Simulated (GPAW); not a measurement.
The Cu K edge of atom 3 in CuI (P4/nmm), with 4 I at 2.65 Å (distorted tetrahedral, site symmetry -4m2), was computed in 2 ways: full core hole (charged cell) and no core hole. Program and functional: GPAW, LDA, Gaussian full width 1.55 eV up to 4 eV, rising linearly to 3.5 eV at 25 eV; cells of 4 and 16 atoms (the run without a hole in the smaller).

Each run is counted from its own lowest empty level or Fermi level and scaled to a mean of 1 over its first 20 eV.

```csv
E (eV),run 1,run 2
-2.0,0.00,0.00
-1.5,0.00,0.00
-1.0,0.00,0.00
-0.5,0.00,0.01
0.0,0.02,0.04
0.5,0.06,0.11
1.0,0.17,0.26
1.5,0.36,0.52
2.0,0.55,0.83
2.5,0.68,1.11
3.0,0.80,1.35
3.5,0.99,1.54
4.0,1.20,1.70
4.5,1.25,1.76
5.0,1.11,1.62
5.5,1.01,1.32
6.0,1.08,1.03
6.5,1.27,0.83
7.0,1.46,0.72
7.5,1.49,0.77
8.0,1.36,0.94
8.5,1.19,1.14
9.0,1.06,1.30
9.5,0.97,1.41
10.0,0.89,1.45
10.5,0.86,1.42
11.0,0.90,1.31
11.5,1.02,1.12
12.0,1.17,0.88
12.5,1.30,0.67
13.0,1.38,0.57
13.5,1.41,0.64
14.0,1.42,0.83
14.5,1.39,1.07
15.0,1.33,1.26
15.5,1.22,1.32
16.0,1.10,1.26
16.5,1.00,1.12
17.0,0.92,0.94
17.5,0.85,0.77
18.0,0.80,0.65
18.5,0.77,0.58
19.0,0.76,0.59
19.5,0.79,0.65
20.0,0.85,0.75
20.5,0.92,0.86
21.0,0.99,0.94
21.5,1.04,0.98
22.0,1.06,0.98
22.5,1.04,0.94
23.0,1.01,0.89
23.5,0.98,0.85
24.0,0.96,0.81
24.5,0.96,0.80
25.0,0.96,0.79
25.5,0.96,0.79
26.0,0.95,0.81
26.5,0.92,0.83
27.0,0.90,0.87
27.5,0.87,0.91
28.0,0.86,0.94
28.5,0.86,0.95
29.0,0.87,0.94
29.5,0.90,0.92
30.0,0.94,0.90
30.5,1.01,0.89
31.0,1.08,0.90
31.5,1.15,0.93
32.0,1.20,0.97
```

**Question.** Which run is which?

Run 1: no core hole (area from −2 to 6 eV 4.4, main maxima 4.4 eV (1.27), 7.4 eV (1.50), 14.0 eV (1.42) and 22.0 eV (1.06)). Run 2: full core hole (charged cell) (area from −2 to 6 eV 6.4, main maxima 4.4 eV (1.77), 10.0 eV (1.45), 15.4 eV (1.32) and 21.8 eV (0.99)). With each curve scaled to its own mean, the area from −2 to 6 eV with the hole is 6.4 against 4.4, and the centre of weight from −1 to 20 eV moves by -0.9 eV: the hole pulls the absorber's empty states down.

Wall times of the underlying runs (GPAW, LDA, CuI, cutoff 430 eV), all on 4 MPI ranks of Arm Neoverse V2, shared host:

| run | atoms | k-mesh | spectrum's k-mesh | empty bands | core hole | wall time |
| --- | --- | --- | --- | --- | --- | --- |
| SCF | 4 | 6×6×4 | – | – | – | 11 s |
| core-level spectrum | 4 | 6×6×4 | 3×3×2 | 68 | – | 15 s |
| core-level spectrum | 16 | 2×2×2 | 2×2×2 | 263 | FCH | 2.9 min |

[Banner, clock and machine lines of the logs are left out without a mark of their own.]

[Logs are printed without paths, hosts, clocks, repeated set-up lines and the standing remarks that a program may print on its own settings, such as how far it seeks lower states.]

[Hosts, paths, dates, database ids (printed as entryN), source tags and the programs' standing remarks are cut or masked in the printed files.]

[Lists of maxima count a maximum above −3 eV only where it reaches 4 % of the highest in the window and stands out from its surroundings by 2 % of it (1.5 % where it reaches 55 %); shoulders and weaker maxima are passed over, and of the rest the first, up to two pre-edge ones and the few strongest are named.]
